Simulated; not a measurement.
# Phonons of AlAu (Pm-3m) against volume

Aim: how the phonons of AlAu (Pm-3m) shift with volume, and the thermal expansion that follows.

Main program and level: unnamed code; DFT PBEsol, scalar-relativistic, plane waves, PAW; PAW set soft_1.

## (1) Starting point

It takes space group Pm-3m (No. 221, cubic). Conventional cell: a = 3.177 Å, b = 3.177 Å, c = 3.177 Å, α = 90.00°, β = 90.00°, γ = 90.00°. Al has 8 Au at 2.75 Å nearest. Nearest to Au lie 8 Al at 2.75 Å. Farther neighbours are not listed.

## (2) Phonons on a q mesh

The cell comes from relaxations at this level that are not shown. Stability and thermal properties need the whole zone. Linear response on a 4×4×4 q mesh gives force constants as far as a supercell of that size would.

input.yaml

```yaml
crystal:
  lattice:
    - [3.1773803787, 0.0, 0.0]
    - [0.0, 3.1773803787, 0.0]
    - [0.0, 0.0, 3.1773803787]
  atoms:
    - { symbol: Al, position: [0.0, 0.0, 0.0] }
    - { symbol: Au, position: [0.5, 0.5, 0.5] }
kpoints:
  mp_grid: { grid: [16, 16, 16] }
hamiltonian:
  xc: pbesol
  pseudopotentials: { kind: paw, paw: { folder: soft_1 }, xc_functional: pbe }
scf:
  occupations: { method: methfessel_paxton, width: 0.2 }
output:
  eigenvalues: true
phonons:
  method: dfpt
  qmesh: [4, 4, 4]
  temperatures: { t_max: 1000, t_step: 50 }
  qpath:
    path:
      - [[0.0, 0.0, 0.0], [0.0, 0.5, 0.0], [0.5, 0.5, 0.0], [0.0, 0.0, 0.0], [0.5, 0.5, 0.5], [0.0, 0.5, 0.0]]
      - [[0.5, 0.5, 0.5], [0.5, 0.5, 0.0]]
    npoints: 10
```

The run is started by

```
$ dft run input.yaml --threads 4 --pin off --max-ram 10240MiB --backend cpu --events-out ev --progress --plain --runs-dir out
```

Numbers of over 12 decimals in the logs are rounded to 6 here.

The log of the run:

```text
Engine: dft, x86_64-unknown-linux-gnu
Pseudopotentials: kind: paw
Pseudopotential: Al, paw, valence charge 3, recommended cutoff 420 eV (normal), soft_1/Al.paw
Pseudopotential: Au, paw, valence charge 19, recommended cutoff 420 eV (normal), soft_1/Au.paw
Functional definition: PBEsol
  exchange = pbesol_x
  correlation = pbesol_c
Crystal: 2 atoms, lattice volume = 32.078 Å³
Basis set: ecut = 420 eV, 619 PW (Γ), exchange–correlation on 48×48×48 points (8 copies of the dense FFT grid, shifted against one another)
Bands: 15, of which v1, the nominal top of the filled ones, is band 11 counted from 1 (10 counted from 0)
Symmetry: 48 space group operations
k-points: 165 of 4096
Non-local potential: Al, projectors of the file, l = 0: 2, l = 1: 2, l = 2: 1
Non-local potential: Au, projectors of the file, l = 0: 3, l = 1: 2, l = 2: 2, l = 3: 1
PAW form: soft (Blöchl's): semilocal exchange-correlation on the pseudo side does not see the compensation charge
PAW frozen core: Al, regenerated for the run's functional, and the local potential with it (the file was generated under x = pbe(κ = 0.804, μ = 0.219515), c = pbe(β = 0.066725))
PAW frozen core: Au, regenerated for the run's functional, and the local potential with it (the file was generated under x = pbe(κ = 0.804, μ = 0.219515), c = pbe(β = 0.066725))
PAW one-centre angular grid: Al, 110 points (default); XC on 64 Gauss nodes
PAW one-centre angular grid: Au, 590 points (default); XC on 64 Gauss nodes
Initial density: superposition of atomic densities (chi_scale 0.1, normalization cell, long waves kept (reshape's long-wave potential 0.00 eV rms))
Initial wavefunctions: pseudopotential atomic-orbital guess
Functional: x = pbesol(κ = 0.804, μ = 0.123457), c = pbesol(β = 0.046)
SCF iter   1: F=—  HF=-13535.312844 eV  |F-HF|=—  |Δ(HF+E_count)|=         —  Δρ=1.12e-1  dr2=5.38e0  ethr=3.10e-3  ⟨swp⟩=4.1  Hψ=11231  notcnv=0
preconditioner: auto → none  [metal: Δε(μ)=0.009 eV  Ē_g=9.459 eV  σ=0.200 eV  W_gap=0.04  n_scr=6 (ndim 8)  ℏωp=24.5 eV  f_vac=0.000  D(μ)=0.86/eV (n_scr^D=6)  sad-step TF]
SCF iter   2: F=—  HF=-13534.481666 eV  |F-HF|=—  |Δ(HF+E_count)|=   8.31e-1  S|Δr|=    0.00e0  Δρ=6.62e-2  dr2=1.99e0  ethr=3.10e-3  ⟨swp⟩=2.7  Hψ=5290  notcnv=0  defer=6
SCF iter   3: F=—  HF=-13533.964081 eV  |F-HF|=—  |Δ(HF+E_count)|=   5.18e-1  S|Δr|=    0.00e0  Δρ=6.30e-3  dr2=2.08e-2  ethr=3.10e-3  ⟨swp⟩=2.1  Hψ=4270  notcnv=0  defer=6
SCF iter   4: F=—  HF=-13533.959179 eV  |F-HF|=—  |Δ(HF+E_count)|=   4.90e-3  S|Δr|=    0.00e0  Δρ=1.20e-3  dr2=5.01e-4  ethr=9.47e-5  ⟨swp⟩=2.1  Hψ=4695  notcnv=0  defer=6
SCF iter   5: F=—  HF=-13533.959066 eV  |F-HF|=—  |Δ(HF+E_count)|=   1.13e-4  S|Δr|=    0.00e0  Δρ=2.11e-4  dr2=1.81e-5  ethr=2.28e-6  ⟨swp⟩=2.4  Hψ=3473  notcnv=0  defer=6
SCF iter   6: F=—  HF=-13533.959063 eV  |F-HF|=—  |Δ(HF+E_count)|=   3.85e-6  S|Δr|=    0.00e0  Δρ=1.07e-5  dr2=6.07e-8  ethr=8.25e-8  ⟨swp⟩=2.2  Hψ=3489  notcnv=0  defer=6
SCF iter   7: F=—  HF=-13533.959062 eV  |F-HF|=—  |Δ(HF+E_count)|=   2.22e-7  S|Δr|=    0.00e0  Δρ=8.88e-7  dr2=1.32e-10  ethr=2.76e-10  ⟨swp⟩=2.1  Hψ=3636  notcnv=0  defer=6
SCF iter   8: F=-13533.959062 eV  HF=-13533.959062 eV  |F-HF|=3.64e-12  |Δ(HF+E_count)|=  6.37e-11  S|Δr|=    0.00e0  Δρ=1.57e-7  dr2=9.30e-12  ethr=1.00e-12  ⟨swp⟩=6.3  Hψ=11643  notcnv=0
the search or the solves at the SCF's close seem to have found levels that the self-consistency loop had missed (the run counts 1). By its estimate they hold under 1e-12 electrons; where the run keeps them, the occupations were computed again with them
SCF 1 converged in 8 iterations: F = -13533.959062 eV  dr2 = 9.30e-12
  greatest PAW one-centre occupation: 1.000 electrons in one spin orbital (limit 2), on the Au atom at site 1 (counted from 0), in its partial waves of l = 0
Initial density: read from a saved state, or passed on in memory by an earlier SCF of this step, an earlier step, the calling program or the single point that the run made first
iter 1 solved again at ethr=2.50e-9 eV; its pass at ethr=3.10e-3 eV (dr2=5.51e-7 eV) is discarded
SCF iter   1: F=—  HF=-13533.959062 eV  |F-HF|=—  |Δ(HF+E_count)|=         —  Δρ=1.66e-7  dr2=1.01e-11  ethr=2.50e-9  ⟨swp⟩=4.1  Hψ=19971  notcnv=0
preconditioner: auto → none  [metal: Δε(μ)=0.011 eV  Ē_g=10.369 eV  σ=0.200 eV  W_gap=0.05  n_scr=6 (ndim 8)  ℏωp=24.5 eV  f_vac=0.000  D(μ)=0.78/eV (n_scr^D=6)]
SCF iter   2: F=-13533.959062 eV  HF=-13533.959062 eV  |F-HF|=3.64e-12  |Δ(HF+E_count)|=   6.72e-8  S|Δr|=    0.00e0  Δρ=1.38e-7  dr2=5.05e-12  ethr=1.00e-12  ⟨swp⟩=2.6  Hψ=9888  notcnv=0
SCF 2 converged in 2 iterations: F = -13533.959062 eV  dr2 = 5.05e-12
phonons: the bands overlap, so this run is a metal and interpolates without the dipole-dipole term. If the crystal is really an insulator or semiconductor, its LO-TO splitting is missing
NSCF: frozen V_eff on 165 k-points
NSCF: frozen V_eff on 405 k-points
DFPT response loops at q = (0, 0, 0) (fractional): preconditioner auto → Kerker (q_TF=auto, 2.562 Å⁻¹) (partly filled bands, converged f_vac=0.000); β = 1.00, the filter's whole step (`scf.mixing.beta` (0.50) is not read by the response loops under this deck's `scf.mixing.preconditioner`; to damp them name `kerker` or `kerker_dos`, under which they read `scf.mixing.beta`, and type it under 1.00, their step now; both keys bind the ground state too); Broyden in place of MSR1
NSCF: frozen V_eff on 2592 k-points
DFPT response loops at q = (0, 0, 0.25) (fractional): mixed as the last ones told, above
NSCF: frozen V_eff on 1458 k-points
DFPT response loops at q = (0, 0, -0.5) (fractional): mixed as the last ones told, above
NSCF: frozen V_eff on 4608 k-points
DFPT response loops at q = (0, 0.25, 0.25) (fractional): mixed as the last ones told, above
NSCF: frozen V_eff on 2592 k-points
DFPT response loops at q = (0, 0.25, -0.5) (fractional): mixed as the last ones told, above
NSCF: frozen V_eff on 1458 k-points
DFPT response loops at q = (0, -0.5, -0.5) (fractional): mixed as the last ones told, above
NSCF: frozen V_eff on 4352 k-points
DFPT response loops at q = (0.25, 0.25, 0.25) (fractional): mixed as the last ones told, above
NSCF: frozen V_eff on 4608 k-points
DFPT response loops at q = (0.25, 0.25, -0.5) (fractional): mixed as the last ones told, above
NSCF: frozen V_eff on 2592 k-points
DFPT response loops at q = (0.25, -0.5, -0.5) (fractional): mixed as the last ones told, above
NSCF: frozen V_eff on 810 k-points
DFPT response loops at q = (-0.5, -0.5, -0.5) (fractional): mixed as the last ones told, above
SCF converged after 8 iterations
Stability not checked: this state was not tested for a lower state beside it, because cold or Methfessel-Paxton smearing, or corrected tetrahedra, fill the levels in a way that the test cannot read (fill_not_monotonic; see scf.lower_state_search)
Free energy (F): -13533.959062 eV
Harris-Foulkes:  -13533.959062 eV  (|F-HF|=3.64e-12)
Internal energy: -13533.958621 eV  (E = F + TS)
E sigma→0 (E₀):  -13533.958952 eV
Entropy (-TS):   -0.000441 eV (-0.221 meV/atom)
Fermi energy:    15.997068 eV
--- Per-component energies (eV) ---
  E_band       = -291.930362
  E_kinetic    = 601.460001
  E_local      = -2409.630157  (includes V_loc(G=0)·N_el)
  E_nonlocal   = 108.376199
  E_hartree    = 1050.123706
  E_xc         = -253.020458
  E_vxc        = -292.482957  (∫ρ·V_xc dr)
  E_paw        = -10045.635442  (= ΣΔE_a)
  E_vpaw       = -399.902275  (= ΣTr[D̂ρ^β])
  E_aug_tail   = 0.001591  (compensation charges beyond the density's cutoff)
  E_ewald      = -2585.962729
  E_core_change = 0.328666  (= ΣΔE_core)
  E_smearing   = -0.000441  (= −TS)
  E_closure    = 0.000000  (closes the sum)
  Σ components = -13533.959062   (vs F -13533.959062, Δ=0.00e0)
--- Band table (eV; the first three rows and the last of 165) ---
  k-point 0: bands = [... 7 lower, 11.0934, 11.0934, 11.0934, 18.7742, 18.7742, 18.7742, 23.0628, 23.3926]
  k-point 1: bands = [... 7 lower, 11.0496, 11.0496, 11.0980, 18.2425, 18.8788, 18.8788, 23.2120, 23.3161]
  k-point 2: bands = [... 7 lower, 10.9292, 10.9292, 11.1113, 17.1279, 19.1817, 19.1817, 23.1020, 23.3282]
  k-point 164: bands = [... 7 lower, 12.0463, 12.0463, 15.6239, 16.7183, 16.7183, 16.7183, 18.2421, 19.6988]
--- Phonons (Γ-DFPT): 2 representative perturbations + reference (Σ response iterations 7) ---
  ASR residual: 1.262e-4 → 0.000e0 eV/Å²; symmetrization residual: 6.966e-8 eV/Å²
  ASR residual per site (eV/Å²): 8.37e-6 1.26e-4
  Γ frequencies (cm⁻¹): 0.00 0.00 0.00 158.15 158.15 158.15
--- Phonons (arbitrary-q DFPT): 10 irreducible q on the 4×4×4 mesh ---
  q = [0.0000, 0.0000, 0.0000] (star 1, of the zone-centre solve; hermiticity 6.38e-8, symmetrization 2.22e-12): -0.00 -0.00 0.00 158.15 158.15 158.15
  q = [0.0000, 0.0000, 0.2500] (star 6, 4 solved perturbations in 4032 linear systems a pass and spin channel, the states on 1296 of 4096 k-point pairs; hermiticity 5.69e-7, symmetrization 3.31e-14): 22.70 22.70 64.93 170.86 170.86 224.96
  q = [0.0000, 0.0000, -0.5000] (star 3, 4 solved perturbations in 2268 linear systems a pass and spin channel, the states on 729 of 4096 k-point pairs; hermiticity 9.31e-14, symmetrization 3.41e-13): 30.90 30.90 79.73 178.55 178.55 283.16
  q = [0.0000, 0.2500, 0.2500] (star 12, 4 solved perturbations in 7056 linear systems a pass and spin channel, the states on 2304 of 4096 k-point pairs; hermiticity 5.05e-7, symmetrization 1.97e-13): -10.79 26.01 68.62 172.90 201.24 240.25
  q = [0.0000, 0.2500, -0.5000] (star 12, 6 solved perturbations on 1296 of 4096 k-point pairs; hermiticity 6.96e-7, symmetrization 5.01e-14): 20.17 49.13 49.29 172.48 212.06 256.53
  q = [0.0000, -0.5000, -0.5000] (star 3, 4 solved perturbations in 2268 linear systems a pass and spin channel, the states on 729 of 4096 k-point pairs; hermiticity 1.43e-6, symmetrization 3.16e-13): -42.52 -42.52 -23.08 163.78 234.72 234.72
  q = [0.2500, 0.2500, 0.2500] (star 8, 2 solved perturbations on 2176 of 4096 k-point pairs; hermiticity 5.90e-7, symmetrization 2.96e-12): 39.43 39.43 49.03 200.42 200.42 230.78
  q = [0.2500, 0.2500, -0.5000] (star 12, 4 solved perturbations in 7056 linear systems a pass and spin channel, the states on 2304 of 4096 k-point pairs; hermiticity 6.23e-7, symmetrization 1.42e-12): 32.51 34.80 54.60 200.75 207.11 237.89
  q = [0.2500, -0.5000, -0.5000] (star 6, 4 solved perturbations in 4032 linear systems a pass and spin channel, the states on 1296 of 4096 k-point pairs; hermiticity 6.16e-7, symmetrization 3.12e-13): 36.64 36.64 58.27 197.29 226.95 226.95
  q = [-0.5000, -0.5000, -0.5000] (star 1, 2 solved perturbations on 405 of 4096 k-point pairs; hermiticity 3.69e-13, symmetrization 1.59e-12): 69.40 69.40 69.40 219.86 219.86 219.86
  sum rule: each row above includes the acoustic sum rule's correction from the zone centre's row sums; it moved no ω² by more than (0.42 cm⁻¹)²
  mesh force constants: q→R imaginary residual 4.58e-18; ASR residual 1.262e-4 → 0.000e0 eV/Å²; symmetrization residual 1.776e-15 eV/Å²
  interpolated dispersion: 62 rows × 6 modes
  density of states and harmonic sums: on the 20×20×20 q-mesh, interpolated from the force constants of a 4×4×4 supercell (no non-analytic term)
  largest difference from the sums on the solved wave vectors: F 6.14e-2 eV, S 7.42e-5 and C_V 1.34e-5 eV/K
  zero-point energy: 0.045748 eV/cell   skipped modes (ω ≤ 0): 86, of them read as no rigid motion or as one in doubt: 83 (2.259e-1 modes/cell left out, lowest -42.52 cm⁻¹)   left out of the sums: 3.77e-2 of the cell's modes: C_V's classical limit lies that fraction below 3 k_B per atom; for a crystal, a wire or a layer, F and S can be off by more, and a phonons.interpolated_qmesh denser along its periods is the remedy for the sampling
```

The job ended after 3.6 min (4 threads of Intel Xeon 6975P-C (Granite Rapids), shared host; peak memory 2.5 GiB).

This step gave:

```
volume per atom                                         : 16.04 Å³
gap on the k-mesh                                       : 0 eV
sum-rule residual before enforcement                    : 1.26e-4 eV/Å²
lowest frequency on the path                            : -42.52 cm⁻¹
point group                                             : m-3m
highest frequency on the path or at a solved wavevector : 283.2 cm⁻¹
highest optical mode at the zone centre (no LO-TO term) : 158.2 cm⁻¹
lowest optical zone-centre mode                         : 158.2 cm⁻¹
lowest mode on the q mesh (acoustic modes at Γ apart)   : -42.52 cm⁻¹
```

Frequencies (cm⁻¹) solved at each irreducible wavevector; negative means imaginary. Frequencies by wavevector, by row:

```
q in reciprocal lattice units  star  mode 1  mode 2  mode 3  mode 4  mode 5  mode 6
                        0 0 0     1       0       0       0   158.2   158.2   158.2
                     0 0 0.25     6    22.7    22.7    64.9   170.9   170.9     225
                     0 0 -0.5     3    30.9    30.9    79.7   178.6   178.6   283.2
                  0 0.25 0.25    12   -10.8      26    68.6   172.9   201.2   240.2
                  0 0.25 -0.5    12    20.2    49.1    49.3   172.5   212.1   256.5
                  0 -0.5 -0.5     3   -42.5   -42.5   -23.1   163.8   234.7   234.7
               0.25 0.25 0.25     8    39.4    39.4      49   200.4   200.4   230.8
               0.25 0.25 -0.5    12    32.5    34.8    54.6   200.8   207.1   237.9
               0.25 -0.5 -0.5     6    36.6    36.6    58.3   197.3   226.9   226.9
               -0.5 -0.5 -0.5     1    69.4    69.4    69.4   219.9   219.9   219.9
```

Symmetry leaves 10 wavevectors to solve. The lowest mode among them, the acoustic zeros apart, lies at q = (0, -0.5, -0.5) and is imaginary, 42.5i cm⁻¹, so the energy falls along it.

## (3) Relaxing at another volume, volume ratio 0.97

The volume is scaled by 0.97 and held; symmetry leaves nothing to relax, so this is a single point. The modes can then be followed against volume.

input.yaml, the sections that differ from step 2:

```yaml
crystal:
  lattice:
    - [3.145283433, 0.0, 0.0]
    - [0.0, 3.145283433, 0.0]
    - [0.0, 0.0, 3.145283433]
  atoms:
    - { symbol: Al, position: [0.0, 0.0, 0.0] }
    - { symbol: Au, position: [0.5, 0.5, 0.5] }
output:
  forces: true
  stress: true
  eigenvalues: true
# kpoints, hamiltonian, scf: as in step 2
# phonons: removed
```

The log of the run:

```text
[...]
Crystal: 2 atoms, lattice volume = 31.116 Å³
Basis set: ecut = 420 eV, 619 PW (Γ), exchange–correlation on 48×48×48 points (8 copies of the dense FFT grid, shifted against one another)
Bands: 15, of which v1, the nominal top of the filled ones, is band 11 counted from 1 (10 counted from 0)
Symmetry: 48 space group operations
[...]
k-points: 165 of 4096
[...]
--- Band table (eV; the first three rows and the last of 165) ---
  k-point 0: bands = [... 7 lower, 11.6199, 11.6199, 11.6199, 19.4307, 19.4307, 19.4307, 24.0644, 24.1024]
  k-point 1: bands = [... 7 lower, 11.5736, 11.5736, 11.6248, 18.9019, 19.5388, 19.5388, 24.0183, 24.1119]
  k-point 2: bands = [... 7 lower, 11.4463, 11.4463, 11.6389, 17.7824, 19.8512, 19.8512, 23.7836, 24.2020]
  k-point 164: bands = [... 7 lower, 12.6243, 12.6243, 16.3513, 17.2776, 17.2776, 17.2776, 19.0374, 20.4685]
[key lines of the parts left out:]
SCF converged after 7 iterations
Free energy (F): -13533.946770 eV
Fermi energy:    16.667528 eV
P = ⅓ Tr σ = 4.2275 GPa (42.275 kbar)
```

Elapsed: 0.83 s, on 4 threads; peak memory 0.43 GiB.

This step gave:

```yaml
pressure: 4.227 GPa
volume_per_atom: 15.56 Å³
```

The run ends at a pressure of 4.23 GPa.

## (4) Phonons at the other volume, volume ratio 0.97

The phonons are repeated at this volume on the same k and q meshes.

input.yaml, the sections that differ from step 3:

```yaml
output:
  eigenvalues: true
phonons:
  method: dfpt
  qmesh: [4, 4, 4]
  temperatures: { t_max: 1000, t_step: 50 }
  qpath:
    path:
      - [[0.0, 0.0, 0.0], [0.0, 0.5, 0.0], [0.5, 0.5, 0.0], [0.0, 0.0, 0.0], [0.5, 0.5, 0.5], [0.0, 0.5, 0.0]]
      - [[0.5, 0.5, 0.5], [0.5, 0.5, 0.0]]
    npoints: 10
# crystal, kpoints, hamiltonian, scf: as in step 3
```

The log of the run:

```text
[...]
Crystal: 2 atoms, lattice volume = 31.116 Å³
Basis set: ecut = 420 eV, 619 PW (Γ), exchange–correlation on 48×48×48 points (8 copies of the dense FFT grid, shifted against one another)
Bands: 15, of which v1, the nominal top of the filled ones, is band 11 counted from 1 (10 counted from 0)
Symmetry: 48 space group operations
k-points: 165 of 4096
[...]
SCF iter   1: F=—  HF=-13535.328499 eV  |F-HF|=—  |Δ(HF+E_count)|=         —  Δρ=1.15e-1  dr2=5.40e0  ethr=3.10e-3  ⟨swp⟩=4.1  Hψ=11210  notcnv=0
[...]
SCF iter   8: F=-13533.946770 eV  HF=-13533.946770 eV  |F-HF|=5.46e-12  |Δ(HF+E_count)|=  4.00e-11  S|Δr|=    0.00e0  Δρ=1.44e-7  dr2=8.91e-12  ethr=1.00e-12  ⟨swp⟩=6.2  Hψ=11400  notcnv=0
SCF 1 converged in 8 iterations: F = -13533.946770 eV  dr2 = 8.91e-12
[...]
SCF iter   2: F=-13533.946770 eV  HF=-13533.946770 eV  |F-HF|=1.09e-11  |Δ(HF+E_count)|=   5.66e-8  S|Δr|=    0.00e0  Δρ=1.33e-7  dr2=4.93e-12  ethr=1.00e-12  ⟨swp⟩=2.6  Hψ=10087  notcnv=0
SCF 2 converged in 2 iterations: F = -13533.946770 eV  dr2 = 4.93e-12
[...]
NSCF: frozen V_eff on 165 k-points
[...]
SCF converged after 8 iterations
[...]
Free energy (F): -13533.946770 eV
[...]
Internal energy: -13533.946128 eV  (E = F + TS)
E sigma→0 (E₀):  -13533.946610 eV
Entropy (-TS):   -0.000642 eV (-0.321 meV/atom)
Fermi energy:    16.667530 eV
[...]
--- Band table (eV; the first three rows and the last of 165) ---
  k-point 0: bands = [... 7 lower, 11.6199, 11.6199, 11.6199, 19.4307, 19.4307, 19.4307, 24.0644, 24.1024]
  k-point 1: bands = [... 7 lower, 11.5736, 11.5736, 11.6248, 18.9019, 19.5388, 19.5388, 24.0183, 24.1119]
  k-point 2: bands = [... 7 lower, 11.4463, 11.4463, 11.6389, 17.7824, 19.8512, 19.8512, 23.7836, 24.2020]
  k-point 164: bands = [... 7 lower, 12.6243, 12.6243, 16.3513, 17.2776, 17.2776, 17.2776, 19.0374, 20.4685]
[...]
ASR residual: 1.186e-4 → 0.000e0 eV/Å²; symmetrization residual: 3.704e-8 eV/Å²
  ASR residual per site (eV/Å²): 1.32e-5 1.19e-4
  Γ frequencies (cm⁻¹): 0.00 0.00 0.00 177.38 177.38 177.38
--- Phonons (arbitrary-q DFPT): 10 irreducible q on the 4×4×4 mesh ---
[...]
interpolated dispersion: 62 rows × 6 modes
[...]
```

Elapsed: 3.5 min, on 4 threads; peak memory 2.5 GiB.

Numbers from this step:

* sum-rule residual before enforcement: 1.19e-4 eV/Å²
* lowest frequency on the path: -44.22 cm⁻¹
* highest frequency on the path or at a solved wavevector: 301.5 cm⁻¹
* highest optical mode at the zone centre (no LO-TO term): 177.4 cm⁻¹
* lowest optical zone-centre mode: 177.4 cm⁻¹
* lowest mode on the q mesh (acoustic modes at Γ apart): -44.22 cm⁻¹

Frequencies (cm⁻¹) solved at each irreducible wavevector; negative means imaginary. Frequencies by wavevector, by row:

```
q in reciprocal lattice units  star  mode 1  mode 2  mode 3  mode 4  mode 5  mode 6
                        0 0 0     1       0       0       0   177.4   177.4   177.4
                     0 0 0.25     6    28.5    28.5    71.1   189.7   189.7   242.1
                     0 0 -0.5     3      39      39    88.7   197.5   197.5   301.5
                  0 0.25 0.25    12   -12.1    33.7    76.1   191.6   220.3   258.1
                  0 0.25 -0.5    12      31    53.8    55.7     191   231.1   275.1
                  0 -0.5 -0.5     3   -44.2   -44.2     4.9   182.5   254.3   254.3
               0.25 0.25 0.25     8    44.5    44.5    56.5   219.3   219.3   249.2
               0.25 0.25 -0.5    12    37.2    41.7    61.4   218.8   225.9   257.4
               0.25 -0.5 -0.5     6    41.7    41.7    65.2   215.2   245.2   245.2
               -0.5 -0.5 -0.5     1    75.6    75.6    75.6   236.5   236.5   236.5
```

The highest optical mode at the zone centre (no LO-TO term) is 177.4 cm⁻¹, +19.2 cm⁻¹ against the base run.

[end of part 1 of 2]

[Logs are printed without paths, hosts, clocks, repeated set-up lines and the standing remarks that a program may print on its own settings, such as how far it seeks lower states.]

[Hosts, paths, dates, database ids (printed as entryN), source tags and the programs' standing remarks are cut or masked in the printed files.]
